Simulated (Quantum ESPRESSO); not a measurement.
# Angle-resolved view of monolayer H-MoS2, part 2 of 7

How far below the vacuum do the levels of monolayer H-MoS2 lie, and where along the normal do they sit?

From the literature, measured:
- Band energy, valence band maximum at K above that at Gamma: 0.16 eV (scanning tunnelling spectroscopy; monolayer grown on HOPG; 77 K; Difference of STS thresholds assigned to K and Gamma; monolayer on graphite). “Determination of band alignment in the single-layer MoS2/WSe2 heterojunction”, 2015, pmc:4518320.
- Spin–orbit splitting, valence band splitting at K: 144 meV (ARPES, EDC fit, hv=31 eV; MBE-grown epitaxial monolayer islands on graphene/Ir(111); 20 K; From a fit to the energy distribution curve at K; supported on graphene/Ir(111)). “Narrow photoluminescence peak of epitaxial MoS2 on graphene/Ir(111)”, 2018, arxiv:1809.01886.
- Band energy, energy difference between valence band at Gamma and VBM at K (VBM higher): 300 meV (nano-ARPES; CVD-grown monolayer transferred onto Au film, annealed in UHV; Gamma states hybridised with Au; band at Gamma hybridized with Au substrate and overlapping Au bulk states; about 100 meV mismatch with freestanding monolayer calculation). “Spectral functions of CVD grown MoS2 monolayers after chemical transfer onto Au surface”, 2020, arxiv:2008.02548.

Quantum ESPRESSO 7.5; DFT, PBEsol, plane waves, ultrasoft GBRV pseudopotentials, scalar-relativistic (the session's first sound run).

So far: The structure; Projected DOS and spectra.

## Step 3: Relaxation

System of this step: MoS2. The cell holds 3 atoms: 2 S and 1 Mo. Cell: a = 3.169 Å, b = 3.169 Å, c = 18.130 Å, α = 90.0°, β = 90.0°, γ = 120.0°. It derives from MoS2. How the cell was made: sheets cut from a layered crystal; 1 sheet. Regions: L1, 1 atom (1 S); L2, 1 atom (1 Mo); L3, 1 atom (1 S). Vacuum lies along c.

Levels and vacuum steps follow bond lengths, so the atoms are relaxed first. A dispersion term is on.

Input file relax.in:

```
&control
  calculation = 'relax'
  prefix = 'pes'
  outdir = './tmp'
  pseudo_dir = './pp'
  tprnfor = .true.
  nstep = 45
  forc_conv_thr = 0.00117
/
&system
  ibrav = 0
  nat = 3
  ntyp = 2
  ecutwfc = 40.0
  ecutrho = 200.0
  occupations = 'smearing'
  nbnd = 21
  smearing = 'fd'
  degauss = 0.00147
  vdw_corr = 'dft-d3'
  dftd3_version = 4
/
&electrons
  conv_thr = 1.8e-08
  mixing_beta = 0.3
  electron_maxstep = 120
  mixing_mode = 'local-TF'
/
&ions
/
ATOMIC_SPECIES
S 32.0600 s_pbesol_v1.4.uspp.F.UPF
Mo 95.9500 mo_pbesol_v1.uspp.F.UPF
CELL_PARAMETERS angstrom
 3.169000000 0.000000000 0.000000000
 -1.584500000 2.744434505 0.000000000
 0.000000000 0.000000000 18.130296000
ATOMIC_POSITIONS crystal
S 0.666666667 0.333333333 0.586327769
Mo 0.333333333 0.666666667 0.500000000
S 0.666666667 0.333333333 0.413672231
K_POINTS automatic
12 12 1 0 0 0
```

Run with:

```console
$ OMP_NUM_THREADS=1 mpirun -n 4 pw.x -nk 4 -in relax.in > relax.out
```

Output:

```text
[banner, memory and clock lines left out]
Program PWSCF v.7.5 starts

          URL

     Message from routine setup:
     using ibrav=0 with symmetry is DISCOURAGED, use correct ibrav instead

     G-vector sticks info

     bravais-lattice index     =            0
     lattice parameter (alat)  =       5.9885  a.u.
     unit-cell volume          =    1064.0857 (a.u.)^3
     number of atoms/cell      =            3
     number of atomic types    =            2
     number of electrons       =        26.00
     number of Kohn-Sham states=           21
     kinetic-energy cutoff     =      40.0000  Ry
     charge density cutoff     =     200.0000  Ry
     scf convergence threshold =      1.8E-08
     mixing beta               =       0.3000
     number of iterations used =            8  local-TF  mixing
     energy convergence thresh.=      1.0E-04
     force convergence thresh. =      1.2E-03
     Exchange-correlation= SLA  PW   PSX  PSC
                           (   1   4  10   8   0   0   0)
     nstep                     =           45

     celldm(1)=   5.988542  celldm(2)=   0.000000  celldm(3)=   0.000000
     celldm(4)=   0.000000  celldm(5)=   0.000000  celldm(6)=   0.000000

     crystal axes: (cart. coord. in units of alat)
               a(1) = (   1.000000   0.000000   0.000000 )
               a(2) = (  -0.500000   0.866025   0.000000 )
               a(3) = (   0.000000   0.000000   5.721141 )

     reciprocal axes: (cart. coord. in units 2 pi/alat)
               b(1) = (  1.000000  0.577350 -0.000000 )
               b(2) = (  0.000000  1.154701  0.000000 )
               b(3) = (  0.000000 -0.000000  0.174790 )

     PseudoPot. # 1 for S  read from file:
     ./pp/s_pbesol_v1.4.uspp.F.UPF
     Pseudo is Ultrasoft + core correction, Zval =  6.0
     Generated by new atomic code, or converted to UPF format
     Using radial grid of  907 points,  6 beta functions with:
                l(1) =   0
                l(2) =   0
                l(3) =   1
                l(4) =   1
                l(5) =   2
                l(6) =   2
     Q(r) pseudized with  8 coefficients,  rinner =    1.300   1.300   1.300
                                                       1.300   1.300

     PseudoPot. # 2 for Mo read from file:
     ./pp/mo_pbesol_v1.uspp.F.UPF
     Pseudo is Ultrasoft + core correction, Zval = 14.0
     Generated by new atomic code, or converted to UPF format
     Using radial grid of  889 points,  6 beta functions with:
                l(1) =   0
                l(2) =   0
                l(3) =   1
                l(4) =   1
                l(5) =   2
                l(6) =   2
     Q(r) pseudized with  6 coefficients,  rinner =    1.000   1.000   1.000
                                                       1.000   1.000

     atomic species   valence    mass     pseudopotential
     S                 6.00    32.06000     S ( 1.00)
     Mo               14.00    95.95000     Mo( 1.00)

     12 Sym. Ops. (no inversion) found

   Cartesian axes

     site n.     atom                  positions (alat units)
         1        S      tau(   1) = (   0.5000000   0.2886751   3.3544639  )
         2        Mo     tau(   2) = (  -0.0000000   0.5773503   2.8605705  )
         3        S      tau(   3) = (   0.5000000   0.2886751   2.3666772  )

     DFT-D3 Dispersion Correction (3-body terms):
       Reference C6 values for interpolation:

         atom   Coordination number   C6
         S          0.000           268.01
         S          0.995           261.99
         S          1.990           251.62
         Mo         0.000          1691.79
         Mo         1.942          1004.01
         Mo        11.056           674.22

       Values used:

         atom   Coordination number  R0_AB[au]  C6      C8
         S          3.708            3.128    251.62  12327.25
         Mo        10.054            3.547    674.22  77634.20
         S          3.708            3.128    251.62  12327.25

         Molecular C6 ( Ry / a.u.^6 ) =      3323.66

     number of k points=    19  Fermi-Dirac smearing, width (Ry)=  0.0015
                       cart. coord. in units 2pi/alat
        k(    1) = (   0.0000000   0.0000000   0.0000000), wk =   0.0138889
        k(    2) = (   0.0000000   0.0962250   0.0000000), wk =   0.0833333
        k(    3) = (   0.0000000   0.1924501   0.0000000), wk =   0.0833333
        k(    4) = (   0.0000000   0.2886751   0.0000000), wk =   0.0833333
        k(    5) = (   0.0000000   0.3849002   0.0000000), wk =   0.0833333
        k(    6) = (   0.0000000   0.4811252   0.0000000), wk =   0.0833333
        k(    7) = (   0.0000000  -0.5773503   0.0000000), wk =   0.0416667
        k(    8) = (   0.0833333   0.1443376   0.0000000), wk =   0.0833333
        k(    9) = (   0.0833333   0.2405626   0.0000000), wk =   0.1666667
        k(   10) = (   0.0833333   0.3367877   0.0000000), wk =   0.1666667
        k(   11) = (   0.0833333   0.4330127   0.0000000), wk =   0.1666667
        k(   12) = (   0.0833333   0.5292377   0.0000000), wk =   0.1666667
        k(   13) = (   0.1666667   0.2886751   0.0000000), wk =   0.0833333
        k(   14) = (   0.1666667   0.3849002   0.0000000), wk =   0.1666667
        k(   15) = (   0.1666667   0.4811252   0.0000000), wk =   0.1666667
        k(   16) = (   0.1666667   0.5773503   0.0000000), wk =   0.0833333
        k(   17) = (   0.2500000   0.4330127   0.0000000), wk =   0.0833333
        k(   18) = (   0.2500000   0.5292377   0.0000000), wk =   0.1666667
        k(   19) = (   0.3333333   0.5773503   0.0000000), wk =   0.0277778

     Dense  grid:    50933 G-vectors     FFT dimensions: (  27,  27, 160)

     Smooth grid:    36161 G-vectors     FFT dimensions: (  25,  25, 144)

     Initial potential from superposition of free atoms

     starting charge      25.9990, renormalised to      26.0000

     negative rho (up, down):  2.439E-03 0.000E+00
     Starting wfcs are   21 randomized atomic wfcs

     per-process dynamical memory:    49.4 Mb

     Self-consistent Calculation

     iteration #  1     ecut=    40.00 Ry     beta= 0.30
     Davidson diagonalization with overlap
     ethr =  1.00E-02,  avg # of iterations =  7.0

     Threshold (ethr) on eigenvalues was too large:
     Diagonalizing with lowered threshold

     Davidson diagonalization with overlap
     ethr =  4.00E-04,  avg # of iterations =  3.9

     negative rho (up, down):  1.414E-03 0.000E+00

     total energy              =    -187.64788461 Ry
     estimated scf accuracy    <       0.11987656 Ry

     iteration #  2     ecut=    40.00 Ry     beta= 0.30
[...]
one-electron contribution =    -975.51872862 Ry
     hartree contribution      =     488.59884630 Ry
     xc contribution           =     -35.99259093 Ry
     ewald contribution        =     335.33943355 Ry
     DFT-D3 Dispersion         =      -0.05248222 Ry

     convergence has been achieved in   9 iterations

[...]
Forces acting on atoms (cartesian axes, Ry/au):

     atom    1 type  1   force =     0.00000000   -0.00000000   -0.00270091
     atom    2 type  2   force =    -0.00000000   -0.00000000    0.00000000
     atom    3 type  1   force =     0.00000000    0.00000000    0.00270091

     Total force =     0.003820     Total SCF correction =     0.000017
     Energy error            =      2.0E-04 Ry
     Gradient error          =      2.7E-03 Ry/Bohr

     number of scf cycles    =   3
     number of bfgs steps    =   2

     energy             old  =    -187.6253189273 Ry
     energy             new  =    -187.6255219170 Ry

     CASE: energy            _new < energy            _old

     new trust radius        =       0.0068298260 bohr
     new conv_thr            =       0.0000000004 Ry

ATOMIC_POSITIONS (crystal)
S                0.6666666670        0.3333333330        0.5851922297
Mo               0.3333333330        0.6666666670        0.5000000000
S                0.6666666670        0.3333333330        0.4148077703

     XML data file
     NEW-OLD atomic charge density approx. for the potential

[...]
per-process dynamical memory:    52.4 Mb

     Self-consistent Calculation

     iteration #  1     ecut=    40.00 Ry     beta= 0.30
[...]
Threshold (ethr) on eigenvalues was too large:
     Diagonalizing with lowered threshold

     Davidson diagonalization with overlap
     ethr =  1.92E-08,  avg # of iterations =  4.0

[...]
total energy              =    -187.62554041 Ry
     estimated scf accuracy    <       0.00000517 Ry

     iteration #  2     ecut=    40.00 Ry     beta= 0.30
     Davidson diagonalization with overlap
     ethr =  1.99E-08,  avg # of iterations =  1.0

     negative rho (up, down):  2.613E-03 0.000E+00

     total energy              =    -187.62553991 Ry
     estimated scf accuracy    <       0.00000211 Ry

     iteration #  3     ecut=    40.00 Ry     beta= 0.30
     Davidson diagonalization with overlap
     ethr =  8.10E-09,  avg # of iterations =  1.9

     negative rho (up, down):  2.616E-03 0.000E+00

     total energy              =    -187.62554005 Ry
     estimated scf accuracy    <       0.00000019 Ry

     iteration #  4     ecut=    40.00 Ry     beta= 0.30
     Davidson diagonalization with overlap
     ethr =  7.20E-10,  avg # of iterations =  2.6

     negative rho (up, down):  2.617E-03 0.000E+00

     total energy              =    -187.62554008 Ry
     estimated scf accuracy    <       0.00000001 Ry

     iteration #  5     ecut=    40.00 Ry     beta= 0.30
     Davidson diagonalization with overlap
     ethr =  5.00E-11,  avg # of iterations =  3.3

     negative rho (up, down):  2.617E-03 0.000E+00

     total energy              =    -187.62554009 Ry
     estimated scf accuracy    <          2.7E-09 Ry

     iteration #  6     ecut=    40.00 Ry     beta= 0.30
     Davidson diagonalization with overlap
     ethr =  1.03E-11,  avg # of iterations =  2.0

     negative rho (up, down):  2.617E-03 0.000E+00

     total energy              =    -187.62554009 Ry
     estimated scf accuracy    <          1.5E-09 Ry

     iteration #  7     ecut=    40.00 Ry     beta= 0.30
     Davidson diagonalization with overlap
     ethr =  5.68E-12,  avg # of iterations =  1.9

     negative rho (up, down):  2.616E-03 0.000E+00

     total energy              =    -187.62554009 Ry
     estimated scf accuracy    <          8.7E-10 Ry

     iteration #  8     ecut=    40.00 Ry     beta= 0.30
     Davidson diagonalization with overlap
     ethr =  3.34E-12,  avg # of iterations =  1.9

     negative rho (up, down):  2.610E-03 0.000E+00

     End of self-consistent calculation

[...]
k = 0.0000-0.5774 0.0000 (  4552 PWs)   bands (ev):

[...]
k = 0.0833 0.5292 0.0000 (  4559 PWs)   bands (ev):

[...]
3.7863   5.9093   7.7678   7.9869   8.5487

          k = 0.1667 0.2887 0.0000 (  4540 PWs)   bands (ev):

[...]
3.8201   6.2143   6.5529   7.1944   8.5280

          k = 0.1667 0.3849 0.0000 (  4538 PWs)   bands (ev):

[...]
4.0560   7.0053   7.3443   7.6699   8.0249

          k = 0.1667 0.4811 0.0000 (  4574 PWs)   bands (ev):

[...]
4.0633   6.5433   8.0959   8.1255   8.7725

          k = 0.1667 0.5774 0.0000 (  4582 PWs)   bands (ev):

   -61.1987 -35.5617 -35.3508 -35.3374 -12.5955 -12.4487  -5.9634  -5.6642
    -4.4958  -3.6551  -2.8643  -2.3220  -0.8231   1.6839   2.6363   3.0997
     4.0086   6.0627   8.6473   8.6759   8.9422

          k = 0.2500 0.4330 0.0000 (  4560 PWs)   bands (ev):

   -61.2010 -35.5212 -35.3641 -35.3421 -12.7479 -12.4995  -5.7059  -5.5117
    -4.1115  -3.7429  -3.4564  -2.0661  -1.0326   1.7455   2.3962   2.6777
     4.2433   7.0665   7.8465   8.1389   8.5072

          k = 0.2500 0.5292 0.0000 (  4592 PWs)   bands (ev):

   -61.1973 -35.5263 -35.4036 -35.3347 -12.5236 -12.4021  -5.8635  -5.5626
    -4.3610  -3.7331  -3.5382  -2.4018  -0.7138   1.4454   2.7369   2.8998
     4.3648   6.5457   7.7129   8.7923   9.3925

          k = 0.3333 0.5774 0.0000 (  4590 PWs)   bands (ev):

   -61.1959 -35.4973 -35.4493 -35.3319 -12.4428 -12.3607  -6.0168  -5.1503
    -4.6442  -4.0639  -3.3733  -2.5900  -0.5127   1.1804   2.6408   3.1780
     4.5260   6.7330   7.1242   9.0895   9.9869

     the Fermi energy is     0.1141 ev

!    total energy              =    -187.62554009 Ry
     estimated scf accuracy    <          2.9E-10 Ry
     smearing contrib. (-TS)   =      -0.00000000 Ry
     internal energy E=F+TS    =    -187.62554009 Ry

     The total energy is F=E-TS. E is the sum of the following terms:
     one-electron contribution =    -976.46365545 Ry
     hartree contribution      =     489.06825920 Ry
     xc contribution           =     -35.99853653 Ry
     ewald contribution        =     335.82090610 Ry
     DFT-D3 Dispersion         =      -0.05251342 Ry

     convergence has been achieved in   8 iterations

     negative rho (up, down):  2.610E-03 0.000E+00

     Forces acting on atoms (cartesian axes, Ry/au):

     atom    1 type  1   force =     0.00000000    0.00000000    0.00004898
     atom    2 type  2   force =    -0.00000000   -0.00000000    0.00000000
     atom    3 type  1   force =    -0.00000000   -0.00000000   -0.00004898

     Total force =     0.000069     Total SCF correction =     0.000020
     SCF correction compared to forces is large: reduce conv_thr to get better values
     Energy error            =      1.8E-05 Ry
     Gradient error          =      4.9E-05 Ry/Bohr

     bfgs converged in   4 scf cycles and   3 bfgs steps
     (criteria: energy <  1.0E-04 Ry, force <  1.2E-03 Ry/Bohr)

     End of BFGS Geometry Optimization

     Final energy             =    -187.6255400888 Ry

     File ./tmp/pes.bfgs deleted, as requested
Begin final coordinates

ATOMIC_POSITIONS (crystal)
S                0.6666666670        0.3333333330        0.5851922297
Mo               0.3333333330        0.6666666670        0.5000000000
S                0.6666666670        0.3333333330        0.4148077703
End final coordinates

     XML data file, charge density, pseudopotentials, collected wavefunctions

                                        0.00s GPU  (     807 calls)

Note: The following floating-point exceptions are signalling: IEEE_UNDERFLOW_FLAG
Note: The following floating-point exceptions are signalling: IEEE_UNDERFLOW_FLAG
Note: The following floating-point exceptions are signalling: IEEE_UNDERFLOW_FLAG
Note: The following floating-point exceptions are signalling: IEEE_UNDERFLOW_FLAG
```

The job ended after 23 s (4 MPI ranks of AMD EPYC 9R45, shared host; 93 s of CPU time).

Step by step:

```csv
step,energy less that of the first step (eV),largest force (eV/Å)
1,0.0000,0.3927
2,-0.0051,0.2403
3,-0.0079,0.0694
4,-0.0081,0.0013
```

The atoms that moved most (Å):

```csv
atom,dx,dy,dz,length
S1,0.000,0.000,-0.021,0.021
S3,0.000,0.000,0.021,0.021
```

The relaxed structure:

```
CELL_PARAMETERS angstrom
3.16900 0.00000 0.00000
-1.58450 2.74443 0.00000
0.00000 0.00000 18.13030
ATOMIC_POSITIONS crystal
S 0.66667 0.33333 0.58519
Mo 0.33333 0.66667 0.50000
S 0.66667 0.33333 0.41481
```

Numbers from this step:

```yaml
free_energy: -2552.7755 eV
fermi_energy: 0.1141 eV
gap_on_the_k_mesh: 1.623 eV
```

The relaxation ends 2.7 meV an atom lower, with a largest force of 0.0013 eV/Å.

[end of part 2 of 7]

[Logs are printed without paths, hosts, clocks, repeated set-up lines and the standing remarks that a program may print on its own settings, such as how far it seeks lower states.]

[Hosts, paths, dates, database ids (printed as entryN), source tags and the programs' standing remarks are cut or masked in the printed files.]

[Maps of the electrostatic potential energy from the unnamed code leave out the sawtooth potential of an applied field or a dipole correction, so their vacuum need not be flat; work functions include it.]
